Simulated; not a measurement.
# Preparing Ca3Ti4PbO12 (Pm) as a host crystal, part 3 of 4

Before any defect goes in: Ca3Ti4PbO12 (Pm) at rest, and how it screens a charge.

Plane-wave PAW DFT, PBEsol; relaxation of the host's cell and atoms; PAW set soft_1 (the session's first sound run).

So far. Step 3 (Dielectric tensors of the host): The principal values of the electronic dielectric tensor are 6.43, 6.65 and 6.66. The principal values of the static dielectric tensor are 88.4, 122.0 and 269.4.

## Step 6: Defect free supercell relaxed from its symmetric sites

This cell, the one that will hold the defects, is built from the relaxed host. Its coarser k-points can move the atoms a little, so it is relaxed from the symmetric sites, as the reference for the test of stability.

This step: plane-wave PAW DFT, PBEsol; relaxation of the defect-free supercell from its symmetric sites; PAW set soft_1.

pristine.symmetric/input.yaml reads:

```yaml
crystal:
  lattice:
    - [-0.0111860879, 7.6570189502, 5.4729837692]
    - [5.4051622837, 0.0, 5.4820349229]
    - [5.4163483716, 7.6570189502, 0.0090511537]
  atoms:
    - { symbol: Ca, position: [0.4855342126, 0.9842133676, 0.0144657874] }
    - { symbol: Ca, position: [0.9855342126, 0.4842133676, 0.5144657874] }
    - { symbol: Ca, position: [0.2774097372, 0.7712747988, 0.7225902628] }
    - { symbol: Ca, position: [0.7774097372, 0.2712747988, 0.2225902628] }
    - { symbol: Ca, position: [0.2660792878, 0.2730828816, 0.7339207122] }
    - { symbol: Ca, position: [0.7660792878, 0.7730828816, 0.2339207122] }
    - { symbol: Ti, position: [0.1280533288, 0.3872873305, 0.1191237294] }
    - { symbol: Ti, position: [0.6280533288, 0.8872873305, 0.6191237294] }
    - { symbol: Ti, position: [0.3828335138, 0.6274410283, 0.372914112] }
    - { symbol: Ti, position: [0.8828335138, 0.1274410283, 0.872914112] }
    - { symbol: Ti, position: [0.3808762706, 0.1344643887, 0.3719466712] }
    - { symbol: Ti, position: [0.8808762706, 0.6344643887, 0.8719466712] }
    - { symbol: Ti, position: [0.127085888, 0.8831886541, 0.1171664862] }
    - { symbol: Ti, position: [0.627085888, 0.3831886541, 0.6171664862] }
    - { symbol: Pb, position: [0.4956521745, 0.4996162227, 0.0043478255] }
    - { symbol: Pb, position: [0.9956521745, 0.9996162227, 0.5043478255] }
    - { symbol: O, position: [0.2784415332, 0.2081937887, 0.2215584668] }
    - { symbol: O, position: [0.7784415332, 0.7081937887, 0.7215584668] }
    - { symbol: O, position: [0.2380171132, 0.7825990709, 0.2619828868] }
    - { symbol: O, position: [0.7380171132, 0.2825990709, 0.7619828868] }
    - { symbol: O, position: [0.458022875, 0.0280506364, 0.541977125] }
    - { symbol: O, position: [0.958022875, 0.5280506364, 0.041977125] }
    - { symbol: O, position: [0.0223500734, 0.9442394986, 0.9776499266] }
    - { symbol: O, position: [0.5223500734, 0.4442394986, 0.4776499266] }
    - { symbol: O, position: [0.3820198458, 0.8301381079, 0.8863307949] }
    - { symbol: O, position: [0.8820198458, 0.3301381079, 0.3863307949] }
    - { symbol: O, position: [0.310485179, 0.3886809521, 0.4045959452] }
    - { symbol: O, position: [0.810485179, 0.8886809521, 0.9045959452] }
    - { symbol: O, position: [0.1430247941, 0.6364183742, 0.6491129045] }
    - { symbol: O, position: [0.6430247941, 0.1364183742, 0.1491129045] }
    - { symbol: O, position: [0.1355382794, 0.14168913, 0.0713844618] }
    - { symbol: O, position: [0.6355382794, 0.64168913, 0.5713844618] }
    - { symbol: O, position: [0.3508870955, 0.4285560727, 0.8569752059] }
    - { symbol: O, position: [0.8508870955, 0.9285560727, 0.3569752059] }
    - { symbol: O, position: [0.4286155382, 0.8486118712, 0.3644617206] }
    - { symbol: O, position: [0.9286155382, 0.3486118712, 0.8644617206] }
    - { symbol: O, position: [0.1136692051, 0.0984887485, 0.6179801542] }
    - { symbol: O, position: [0.6136692051, 0.5984887485, 0.1179801542] }
    - { symbol: O, position: [0.0954040548, 0.6037620764, 0.189514821] }
    - { symbol: O, position: [0.5954040548, 0.1037620764, 0.689514821] }
basis:
  ecutwfc: 420
  xc_grid: 2
hamiltonian:
  xc: pbesol
  pseudopotentials: { kind: paw, paw: { folder: soft_1 }, xc_functional: pbe }
kpoints:
  mp_grid: { grid: [1, 1, 1] }
scf:
  occupations: { method: fermi_dirac, width: 0.01 }
  max_iter: 80
output:
  forces: true
relax:
  f_tol: 0.01
  max_steps: 60
  escape_saddle: false
checkpoint:
  write: "../pristine.symmetric.run"
  compress: false
  write_wavefunctions: false
  write_every: 100000
```

On the command line:

```console
> dft run input.yaml --threads 4 --pin off --max-ram 15073MiB --backend cpu --events-out ev --progress --plain --runs-dir out
```

Numbers of over 12 decimals in the logs are rounded to 6 here.

The program printed:

```text
[...]
Crystal: 40 atoms, lattice volume = 453.965 Å³
Basis set: ecut = 420 eV, 8881 PW (Γ), exchange–correlation on 128×108×128 points (8 copies of the dense FFT grid, shifted against one another)
Bands: 204, of which v1, the nominal top of the filled ones, is band 164 counted from 1 (163 counted from 0)
Symmetry: 4 space group operations
[...]
k-points: 1
[...]
SCF iter   1: F=—  HF=-67593.797518 eV  |F-HF|=—  |Δ(HF+E_count)|=         —  Δρ=6.14e-2  dr2=3.16e1  ethr=3.10e-3  ⟨swp⟩=8.0  Hψ=911  notcnv=0  defer=15
[...]
SCF iter   8: F=-67585.450543 eV  HF=-67585.450544 eV  |F-HF|=7.57e-7  |Δ(HF+E_count)|=   2.91e-6  Δρ=1.79e-5  dr2=1.85e-6  ethr=7.62e-10  ⟨swp⟩=3.0  Hψ=771  notcnv=0
SCF 1 converged in 8 iterations: F = -67585.450543 eV  dr2 = 1.85e-6
[...]
relax step   1: F+E_penalty+E_count = -67585.45054297 eV  Δ(F+E_penalty+E_count) = +0.000e0 eV  max|allowed force component| = 1.110e0 eV/Å  Δτ_max = 0.0000 Å  (8 SCF iters, dr2 threshold 2.50e-6 eV, accepted)
[...]
relax step   2: F+E_penalty+E_count = -67585.81842146 eV  Δ(F+E_penalty+E_count) = -3.679e-1 eV  max|allowed force component| = 9.656e-1 eV/Å  Δτ_max = 0.0555 Å  (6 SCF iters, dr2 threshold 7.70e-5 eV, accepted)
relax step   3: F+E_penalty+E_count = -67585.91852109 eV  Δ(F+E_penalty+E_count) = -1.001e-1 eV  max|allowed force component| = 8.786e-1 eV/Å  Δτ_max = 0.1570 Å  (6 SCF iters, dr2 threshold 5.83e-5 eV, accepted)
relax step   4: F+E_penalty+E_count = -67586.37289981 eV  Δ(F+E_penalty+E_count) = -4.544e-1 eV  max|allowed force component| = 2.790e-1 eV/Å  Δτ_max = 0.0790 Å  (6 SCF iters, dr2 threshold 1.00e-4 eV, accepted)
relax step   5: F+E_penalty+E_count = -67586.42896040 eV  Δ(F+E_penalty+E_count) = -5.606e-2 eV  max|allowed force component| = 2.940e-1 eV/Å  Δτ_max = 0.1483 Å  (6 SCF iters, dr2 threshold 7.85e-6 eV, accepted)
relax step   6: F+E_penalty+E_count = -67586.51171411 eV  Δ(F+E_penalty+E_count) = -8.275e-2 eV  max|allowed force component| = 2.311e-1 eV/Å  Δτ_max = 0.0593 Å  (6 SCF iters, dr2 threshold 8.72e-6 eV, accepted)
relax step   7: F+E_penalty+E_count = -67586.53063860 eV  Δ(F+E_penalty+E_count) = -1.892e-2 eV  max|allowed force component| = 1.047e-1 eV/Å  Δτ_max = 0.0199 Å  (6 SCF iters, dr2 threshold 3.30e-5 eV, accepted)
relax step   8: F+E_penalty+E_count = -67586.54038515 eV  Δ(F+E_penalty+E_count) = -9.747e-3 eV  max|allowed force component| = 1.084e-1 eV/Å  Δτ_max = 0.0513 Å  (6 SCF iters, dr2 threshold 2.25e-6 eV, accepted)
relax step   9: F+E_penalty+E_count = -67586.54512072 eV  Δ(F+E_penalty+E_count) = -4.736e-3 eV  max|allowed force component| = 6.172e-2 eV/Å  Δτ_max = 0.0127 Å  (6 SCF iters, dr2 threshold 2.41e-6 eV, accepted)
relax step  10: F+E_penalty+E_count = -67586.54440064 eV  Δ(F+E_penalty+E_count) = +7.201e-4 eV  max|allowed force component| = 5.110e-2 eV/Å  Δτ_max = 0.0210 Å  (6 SCF iters, dr2 threshold 1.23e-6 eV, rejected (line search))
relax step  11: F+E_penalty+E_count = -67586.54733448 eV  Δ(F+E_penalty+E_count) = -2.214e-3 eV  max|allowed force component| = 3.559e-2 eV/Å  Δτ_max = 0.0102 Å  (6 SCF iters, accepted)
relax step  12: F+E_penalty+E_count = -67586.54811229 eV  Δ(F+E_penalty+E_count) = -7.778e-4 eV  max|allowed force component| = 3.146e-2 eV/Å  Δτ_max = 0.0137 Å  (6 SCF iters, dr2 threshold 4.10e-7 eV, accepted)
relax step  13: F+E_penalty+E_count = -67586.54859297 eV  Δ(F+E_penalty+E_count) = -4.807e-4 eV  max|allowed force component| = 2.273e-2 eV/Å  Δτ_max = 0.0071 Å  (6 SCF iters, dr2 threshold 3.29e-7 eV, accepted)
relax step  14: F+E_penalty+E_count = -67586.54871955 eV  Δ(F+E_penalty+E_count) = -1.266e-4 eV  max|allowed force component| = 1.342e-2 eV/Å  Δτ_max = 0.0030 Å  (6 SCF iters, dr2 threshold 2.70e-7 eV, accepted)
SCF iter   1: F=—  HF=-67586.547756 eV  |F-HF|=—  |Δ(HF+E_count)|=         —  Δρ=1.77e-4  dr2=1.55e-4  ethr=8.91e-7  ⟨swp⟩=2.0  Hψ=349  notcnv=0  defer=32
[...]
SCF iter   6: F=-67586.548767 eV  HF=-67586.548767 eV  |F-HF|=0.00e0  |Δ(HF+E_count)|=   1.21e-9  Δρ=3.42e-7  dr2=5.15e-10  ethr=2.17e-12  ⟨swp⟩=1.0  Hψ=536  notcnv=0
SCF 15 converged in 6 iterations: F = -67586.548767 eV  dr2 = 5.15e-10
relax step  15: F+E_penalty+E_count = -67586.54876730 eV  Δ(F+E_penalty+E_count) = -4.775e-5 eV  max|allowed force component| = 3.593e-3 eV/Å  Δτ_max = 0.0022 Å  (6 SCF iters, accepted)
SCF converged after 6 iterations
Free energy (F): -67586.548767 eV
[...]
Internal energy: -67586.548767 eV  (E = F + TS)
E sigma→0 (E₀):  -67586.548767 eV
Fermi energy:    11.019485 eV
[...]
--- Forces (eV/Å), atoms counted from 1 ---
  atom   1  Ca     0.00057686    -0.00000000     0.00081440
  atom   2  Ca     0.00057686    -0.00000000     0.00081440
  atom   3  Ca     0.00047516    -0.00000000     0.00066334
  atom   4  Ca     0.00047516    -0.00000000     0.00066334
  atom   5  Ca    -0.00015120     0.00000000    -0.00122384
  atom   6  Ca    -0.00015120     0.00000000    -0.00122384
  atom   7  Ti    -0.00150770     0.00029818    -0.00337626
  atom   8  Ti    -0.00150770     0.00029818    -0.00337626
  atom   9  Ti     0.00082226     0.00049569    -0.00113822
  atom  10  Ti     0.00082226     0.00049569    -0.00113822
  atom  11  Ti    -0.00150770    -0.00029818    -0.00337626
  atom  12  Ti    -0.00150770    -0.00029818    -0.00337626
  atom  13  Ti     0.00082226    -0.00049569    -0.00113822
  atom  14  Ti     0.00082226    -0.00049569    -0.00113822
  atom  15  Pb     0.00046133     0.00000000    -0.00074398
  atom  16  Pb     0.00046133     0.00000000    -0.00074398
  atom  17  O     -0.00173114     0.00000000    -0.00096647
  atom  18  O     -0.00173114     0.00000000    -0.00096647
  atom  19  O     -0.00041926     0.00000000    -0.00051512
  atom  20  O     -0.00041926     0.00000000    -0.00051512
  atom  21  O     -0.00071328    -0.00000000     0.00046335
  atom  22  O     -0.00071328    -0.00000000     0.00046335
  atom  23  O      0.00009514    -0.00000000     0.00024431
  atom  24  O      0.00009514    -0.00000000     0.00024431
  atom  25  O      0.00318659    -0.00044773    -0.00057631
  atom  26  O      0.00318659    -0.00044773    -0.00057631
  atom  27  O      0.00167806    -0.00099245     0.00222602
  atom  28  O      0.00167806    -0.00099245     0.00222602
  atom  29  O     -0.00078566     0.00150250     0.00359355
  atom  30  O     -0.00078566     0.00150250     0.00359355
  atom  31  O     -0.00268962     0.00034444    -0.00009349
  atom  32  O     -0.00268962     0.00034444    -0.00009349
  atom  33  O     -0.00078566    -0.00150250     0.00359355
  atom  34  O     -0.00078566    -0.00150250     0.00359355
  atom  35  O     -0.00268962    -0.00034444    -0.00009349
  atom  36  O     -0.00268962    -0.00034444    -0.00009349
  atom  37  O      0.00318659     0.00044773    -0.00057631
  atom  38  O      0.00318659     0.00044773    -0.00057631
  atom  39  O      0.00167806     0.00099245     0.00222602
  atom  40  O      0.00167806     0.00099245     0.00222602
  max |Σ_I F_I| component: 1.32e-5 eV/Å
--- Relaxed structure (15 steps of the walk, 14 accepted, 0 SCFs on fresh bases) ---
  F+E_penalty+E_count = -67586.54876730 eV   max|allowed force component| = 3.593e-3 eV/Å
  atoms:
    - { symbol: Ca, position: [0.481743, 1.016487, 0.018257] }
    - { symbol: Ca, position: [0.981743, 0.516487, 0.518257] }
    - { symbol: Ca, position: [0.284210, 0.767828, 0.715790] }
    - { symbol: Ca, position: [0.784210, 0.267828, 0.215790] }
    - { symbol: Ca, position: [0.265988, 0.282015, 0.734012] }
    - { symbol: Ca, position: [0.765988, 0.782015, 0.234012] }
    - { symbol: Ti, position: [0.127778, 0.400734, 0.119793] }
    - { symbol: Ti, position: [0.627778, 0.900734, 0.619793] }
    - { symbol: Ti, position: [0.396847, 0.630742, 0.359789] }
    - { symbol: Ti, position: [0.896847, 0.130742, 0.859789] }
    - { symbol: Ti, position: [0.380207, 0.148305, 0.372222] }
    - { symbol: Ti, position: [0.880207, 0.648305, 0.872222] }
    - { symbol: Ti, position: [0.140211, 0.887378, 0.103153] }
    - { symbol: Ti, position: [0.640211, 0.387378, 0.603153] }
    - { symbol: Pb, position: [0.509872, 0.502440, -0.009872] }
    - { symbol: Pb, position: [1.009872, 1.002440, 0.490128] }
    - { symbol: O, position: [0.256006, 0.207807, 0.243994] }
    - { symbol: O, position: [0.756006, 0.707807, 0.743994] }
    - { symbol: O, position: [0.258092, 0.783826, 0.241908] }
    - { symbol: O, position: [0.758092, 0.283826, 0.741908] }
    - { symbol: O, position: [0.465520, 0.034013, 0.534480] }
    - { symbol: O, position: [0.965520, 0.534013, 0.034480] }
    - { symbol: O, position: [0.014149, 0.946397, 0.985851] }
    - { symbol: O, position: [0.514149, 0.446397, 0.485851] }
    - { symbol: O, position: [0.373691, 0.810468, 0.877289] }
    - { symbol: O, position: [0.873691, 0.310468, 0.377289] }
    - { symbol: O, position: [0.290841, 0.387863, 0.423181] }
    - { symbol: O, position: [0.790841, 0.887863, 0.923181] }
    - { symbol: O, position: [0.132836, 0.635416, 0.647349] }
    - { symbol: O, position: [0.632836, 0.135416, 0.147349] }
    - { symbol: O, position: [0.138207, 0.136380, 0.068376] }
    - { symbol: O, position: [0.638207, 0.636380, 0.568376] }
    - { symbol: O, position: [0.352651, 0.415601, 0.867164] }
    - { symbol: O, position: [0.852651, 0.915601, 0.367164] }
    - { symbol: O, position: [0.431624, 0.842963, 0.361793] }
    - { symbol: O, position: [0.931624, 0.342963, 0.861793] }
    - { symbol: O, position: [0.122711, 0.061448, 0.626309] }
    - { symbol: O, position: [0.622711, 0.561448, 0.126309] }
    - { symbol: O, position: [0.076819, 0.601885, 0.209159] }
    - { symbol: O, position: [0.576819, 0.101885, 0.709159] }
```

Run time: 25 s. Hardware: 4 threads of Arm Neoverse V2, shared host; peak memory 0.68 GiB.

Step by step:

```csv
step,energy less that of the first step (eV),largest force component (eV/Å)
1,0.0000,1.1102
2,-0.3679,0.9656
3,-0.4680,0.8786
4,-0.9224,0.2790
5,-0.9784,0.2940
6,-1.0612,0.2311
7,-1.0801,0.1047
8,-1.0898,0.1084
9,-1.0946,0.0617
10,-1.0939,0.0511
11,-1.0968,0.0356
12,-1.0976,0.0315
13,-1.0981,0.0227
14,-1.0982,0.0134
15,-1.0982,0.0036
```

Relaxation step 10 was tried and not accepted.

The run keeps the 4 symmetry operations that it works with, so distortions that break them were not tested.

The atoms that moved most (Å):

```csv
atom,dx,dy,dz,length
O26,-0.155,-0.133,-0.153,0.256
O25,-0.155,-0.133,-0.153,0.256
O38,-0.155,0.133,-0.153,0.256
O37,-0.155,0.133,-0.153,0.256
Ca1,0.195,0.000,0.156,0.250
Ca2,0.195,0.000,0.156,0.250
O18,0.120,0.000,-0.125,0.173
O17,0.120,0.000,-0.125,0.173
```

Final coordinates:

```xyz
40
Lattice="-0.0112 7.6570 5.4730 5.4052 0.0000 5.4820 5.4163 7.6570 0.0091" Properties=species:S:1:pos:R:3 pbc="T T T"
Ca    5.5878    3.8285    8.2092
Ca    5.5878   11.4855    8.2092
Ca    8.0240    7.6570    5.7712
Ca    2.6077    7.6570    5.7622
Ca    5.4970    7.6570    3.0084
Ca    5.4858    7.6570    8.4814
Ti    2.8134    1.8957    2.8972
Ti    8.2186    9.5527    8.3793
Ti    5.3536    5.7936    5.6329
Ti    5.3536   13.4506    5.6329
Ti    2.8134    5.7614    2.8972
Ti    8.2186   13.4184    8.3793
Ti    5.3536    1.8634    5.6329
Ti    5.3536    9.5205    5.6329
Pb    2.6566    3.8285    5.5448
Pb    8.0618   11.4855   11.0269
O     2.4419    3.8285    2.5425
O     7.8471   11.4855    8.0246
O     5.5441    3.8285    5.7117
O     5.5441   11.4855    5.7117
O     3.0736    7.6570    2.7391
O     3.0624    7.6570    8.2121
O    10.4550    7.6570    5.2745
O     5.0386    7.6570    5.2655
O     9.1282    9.5788    6.4962
O     3.7119    9.5788    6.4871
O     4.3853    5.4673    3.7219
O     9.7905   13.1243    9.2039
O     6.9393    5.9739    4.2162
O     1.5230    5.9739    4.2072
O     1.1060    1.5818    1.5047
O     6.5111    9.2388    6.9867
O     6.9393    9.3401    4.2162
O     6.9281    9.3401    9.6892
O     6.5111    6.0752    6.9867
O     6.5111   13.7322    6.9867
O     3.7231    5.7353    1.0141
O     3.7119    5.7353    6.4871
O     4.3853    2.1897    3.7219
O     4.3853    9.8468    3.7219
```

The relaxation ends 27 meV an atom lower, with a largest force component of 0.0036 eV/Å.

(Part 3 of 4 ends here.)

[Logs are printed without paths, hosts, clocks, repeated set-up lines and the standing remarks that a program may print on its own settings, such as how far it seeks lower states.]

[Hosts, paths, dates, database ids (printed as entryN), source tags and the programs' standing remarks are cut or masked in the printed files.]

[Runs of the host that timed out are not shown.]

[For some hosts the program warned that the k-mesh of the response run may be too coarse for force constants and the static dielectric constant; such warnings are not always shown.]
